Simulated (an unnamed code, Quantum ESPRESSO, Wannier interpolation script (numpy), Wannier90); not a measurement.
# Ni: anisotropy of the anomalous Hall effect, part 2 of 2

The moments of Ni are set along different axes. Does the Hall vector follow them, and does its size change?

unnamed code; PBE, plane waves, spinors with spin–orbit coupling; Wannier interpolation.

So far. Step 4 (Sums over the zone): On the meshes from coarse to fine the spin Hall component z:xy at 100 K reads 1386, 1533 and 1360 (hbar/e) S/cm. The last step changes it by about 13 %, so the sum is not converged. Step 5 (SCF on spinors, the unnamed code): The run ends ferromagnetic, in the typed pattern.

**7. Sums over the zone**

Level of this step: Wannier interpolation of PBE plane-wave DFT on spinors with spin-orbit coupling, norm-conserving fully relativistic potentials; rigid bands, intrinsic parts; majority spin along the axis (Wannier interpolation script (numpy)).

The script again builds its own model from the overlaps and sums it.

Contents of berry.in:

```
seed = w
model = projections
fermi_energy = 18.50460
temperature = 100
threads = 2
electrons = 10
moments = 0.426 0.426 0.426
meshes = 35 35 35  70 70 70  105 105 105
reduce_mesh = true
outer_window = 9.21 59.97
frozen_window = 9.21 21.50
subspace_iterations = 15
spread_steps = 150
start = atomic
l_leaves_out = 2  # p shells of the metals
broadening = 0.05
plane = -0.0 -0.5 -0.5  0 1 0  0 0 1
plane_points = 61
node_window = 0.2
node_mesh = 14
tight_binding_limit = true
bands_file = bands.tsv
path = 0 0 0  0.5 0 0.5  0.625 0.25 0.625  0.375 0.375 0.75  0 0 0  0.5 0.5 0.5
check_window = 1.5
```

Started as:

```console
> python berry.py berry.in
```

Output:

```text
Wannier interpolation of Berry-phase quantities

 bands 46, functions 18, k-points 343 (7 7 7), neighbours 8
 states in the outer window: 22 to 36; frozen: 10 to 12
 subspace: Omega_I = 10.5039 A^2 after 15 iterations; least singular value of the projections 8.38e-02; spread descent 16 steps; share on the trial orbitals 0.9931
 total spread 17.1155 A^2
   n      centre (A)                     spread (A^2)
   1    0.0000    0.0000    0.0000     1.3790
   2    0.0000    0.0000    0.0000     1.3854
   3    0.0000    0.0000    0.0000     1.7150
   4    0.0000    0.0000    0.0000     1.7236
   5    0.0000    0.0000    0.0000     1.7150
   6    0.0000    0.0000    0.0000     1.7236
[...]
sums are averaged over 12 operations of the point group (6 with time reversal)
 Fermi level of the model for 10 electrons at 100 K: 18.5226 eV (+18 meV from the typed one)

 bands on the path within 1.5 eV of the Fermi level: miss against the run's own, r.m.s. 12.3 meV, largest 102 meV (725 levels)
 model ready after 11 s

 anomalous Hall conductivity at the Fermi level (S/cm)
   mesh            T = 0: yz          zx          xy    |  T: yz          zx          xy       seconds   points summed
   35   35   35       1309.3      1309.3      1309.3  |      1340.5      1340.5      1340.5      10.2     42875
   70   70   70       1489.3      1489.3      1489.3  |      1556.7      1556.7      1556.7       9.3     39788
  105  105  105       1193.0      1193.0      1193.0  |      1260.9      1260.9      1260.9      27.3    117992
 mesh 35 35 35: spin Hall z:xy x:yz y:zx    1684.0    1684.0    1684.0; orbital    1260.3    1260.3    1260.3; Nernst   1.551   1.551   1.551
 mesh 70 70 70: spin Hall z:xy x:yz y:zx    1683.8    1683.8    1683.8; orbital    1206.6    1206.6    1206.6; Nernst   4.036   4.036   4.036
 mesh 105 105 105: spin Hall z:xy x:yz y:zx    1683.2    1683.2    1683.2; orbital    1288.3    1288.3    1288.3; Nernst   1.494   1.494   1.494
 without the off-diagonal position elements, mesh 70 70 70, at T:      1556.3      1556.3      1556.3
 largest part removed by the averaging on the shifted mesh 35 35 35 (noise of model and mesh): ahc 248, shc 110, ohc 248

 at the Fermi level, T = 100 K: states below 10.001, density of states 1.632 /eV a cell
 anomalous Nernst conductivity yz zx xy (A/(m K)):     1.494     1.494     1.494
 plasma energies xx yy zz (eV):    6.787    6.787    6.787
 spin moment of the model (muB):    0.390    0.390    0.390
 orbital moment about the atoms (muB):   0.0323   0.0323   0.0323
 spin Hall conductivity ((hbar/e) S/cm); rows current, columns field
   x         0.0     -241.0      241.0
           324.6      104.4     1683.2
          -324.6    -1683.2     -104.4
   y      -104.4     -324.6    -1683.2
           241.0        0.0     -241.0
          1683.2      324.6      104.4
   z       104.4     1683.2      324.6
         -1683.2     -104.4     -324.6
          -241.0      241.0        0.0
 orbital (atom-centred) Hall conductivity ((hbar/e) S/cm); rows current, columns field
   x         0.0       23.8      -23.8
           -49.9      -25.1     1288.3
            49.9    -1288.3       25.1
   y        25.1       49.9    -1288.3
           -23.8        0.0       23.8
          1288.3      -49.9      -25.1
   z       -25.1     1288.3      -49.9
         -1288.3       25.1       49.9
            23.8      -23.8        0.0
[...]
curvature map on 61 x 61 points: largest |Omega| x y z (A^2)     5328.4    12610.0    12612.6

 touching points of neighbouring bands within 0.2 eV: 26 found (8 s; the search isn't exhaustive)
    k (fractional)              lower band  E-EF (eV)  Chern number
  -0.1044  -0.0001  -0.3685       11      -0.022 line or unresolved
  -0.0001  -0.3685  -0.1044       11      -0.022 line or unresolved
  -0.3685  -0.0001  -0.1044       11      -0.022 line or unresolved
  -0.3624  -0.3624   0.0106       10      -0.070       -1
  -0.3624   0.0106  -0.3624       10      -0.070       -1
   0.0106  -0.3624  -0.3624       10      -0.070       -1
   0.0001   0.1044   0.3685       11      -0.022 line or unresolved
   0.1044   0.3685   0.0001       11      -0.022 line or unresolved
   0.3685   0.1044   0.0001       11      -0.022 line or unresolved
   0.3800   0.3800   0.0023       11       0.057       +1
   0.0023   0.3800   0.3800       11       0.057       +1
   0.3800   0.0023   0.3800       11       0.057       +1
   0.3624  -0.0106   0.3624       10      -0.070       +1
  -0.0106   0.3624   0.3624       10      -0.070       +1
   0.3624   0.3624  -0.0106       10      -0.070       +1
  -0.3800  -0.3800  -0.0023       11       0.057       -1
  -0.3800  -0.0023  -0.3800       11       0.057       -1
  -0.0023  -0.3800  -0.3800       11       0.057       -1
   0.0001   0.3685   0.1044       11      -0.022 line or unresolved
   0.3685   0.0001   0.1044       11      -0.022 line or unresolved
  -0.3685  -0.1044  -0.0001       11      -0.022 line or unresolved
  -0.1044  -0.3685  -0.0001       11      -0.022 line or unresolved
  -0.0001  -0.1044  -0.3685       11      -0.022 line or unresolved
  -0.4790   0.4752   0.4752       10       0.150 line or unresolved
   0.4752   0.4752  -0.4790       10       0.150 line or unresolved
   0.1044   0.0001   0.3685       11      -0.022 line or unresolved

 done after 73 s
```

It took 73 s on 2 threads of Arm Neoverse V2, shared host; peak memory 0.49 GiB.

The model follows the run's bands within 1.5 eV of the Fermi energy to 12 meV r.m.s. and 102 meV at worst, inside the 50 and 400 meV that were set as limits.

On the meshes from coarse to fine the Hall conductivity along the spin axis at 100 K reads 2322, 2696 and 2184 S/cm. The last step changes it by about 23 %, so the sum is not converged.

T = 100 K, mesh [105, 105, 105]. The anomalous Hall conductivity, yz = zx = xy by shift of the Fermi energy, zero at the neutral filling:

```csv
shift of the Fermi energy (eV),"anomalous Hall conductivity, yz = zx = xy (S/cm)"
-1.50,-271
-1.35,-213
-1.20,-435
-1.05,-980
-0.95,-1218
-0.80,-1644
-0.65,-744
-0.50,-232
-0.35,-2.2
-0.20,369
-0.05,1425
0.00,1261
0.05,1057
0.20,772
0.35,433
0.50,158
0.65,108
0.80,79.2
0.95,60.9
1.05,52
1.20,42
1.35,34.5
1.50,28.9
```

**8. The runs together**

| run | Hall conductivity along the spin axis (S/cm) | miss along the path near the Fermi energy, r.m.s. (eV) | Hall vector (S/cm) |
| --- | --- | --- | --- |
| spin along (0.00, 0.00, 1.00) | 2348 | 0.0125 | (0, 0, 2348) |
| spin along (0.58, 0.58, 0.58) | 2184 | 0.0123 | (1261, 1261, 1261) |

**9. What came out**

```
Hall conductivity along the spin axis, spin along (0.00, 0.00, 1.00) : 2348 S/cm, in doubt
Hall conductivity along the spin axis, spin along (0.58, 0.58, 0.58) : 2184 S/cm, in doubt
```

**Reading.** The part along the spin axis is 2348 and 2184 S/cm for the axes in turn; the spread, 164, is no larger than the last mesh step of the sums (512), so no anisotropy is resolved. In doubt for spin along (0.00, 0.00, 1.00): the Hall value (not converged in the mesh) and the spin Hall value (not converged in the mesh). In doubt for spin along (0.58, 0.58, 0.58): the Hall value (not converged in the mesh). The free energies of the axes agree within 0.05 meV a cell, too close to name an easy axis. Only the intrinsic part is computed; wherever there are carriers, scattering adds side-jump and skew parts of either sign. The typed magnetic state was kept.

Computed beside measured (counted along the magnetisation):

| run | computed (S/cm) | measured | ratio |
| --- | --- | --- | --- |
| spin along (0.00, 0.00, 1.00) | -2348 | -646 | 3.63 |
| spin along (0.58, 0.58, 0.58) | -2184 | -646 | 3.38 |

How well it matches: The last run gives 3.38 of the measured value, a clear miss. The cited paper computes -2203 S/cm itself, close to the value here, so the miss is not peculiar to this run. The direction of the moments in the measurement isn't matched here. Measured values hold side-jump and skew-scattering parts, disorder and temperature, and differ between samples; the intrinsic part is sensitive to where the functional puts states near the Fermi energy.

[Logs and program files are shortened in this print: banners, set-up blocks, solver, clock and traceback lines can be left out without a mark of their own.]

[Logs are printed without paths, hosts, clocks, repeated set-up lines and the standing remarks that a program may print on its own settings, such as how far it seeks lower states.]

[Hosts, paths, dates, database ids (printed as entryN), source tags and the programs' standing remarks are cut or masked in the printed files.]

[Where a cell is said to come from a database of computed structures, the database is the Materials Project.]

[Lattice constants of own cells that a recipe calls measured were typed without a cited source.]

[This study's Quantum ESPRESSO runs used version 7.5.]
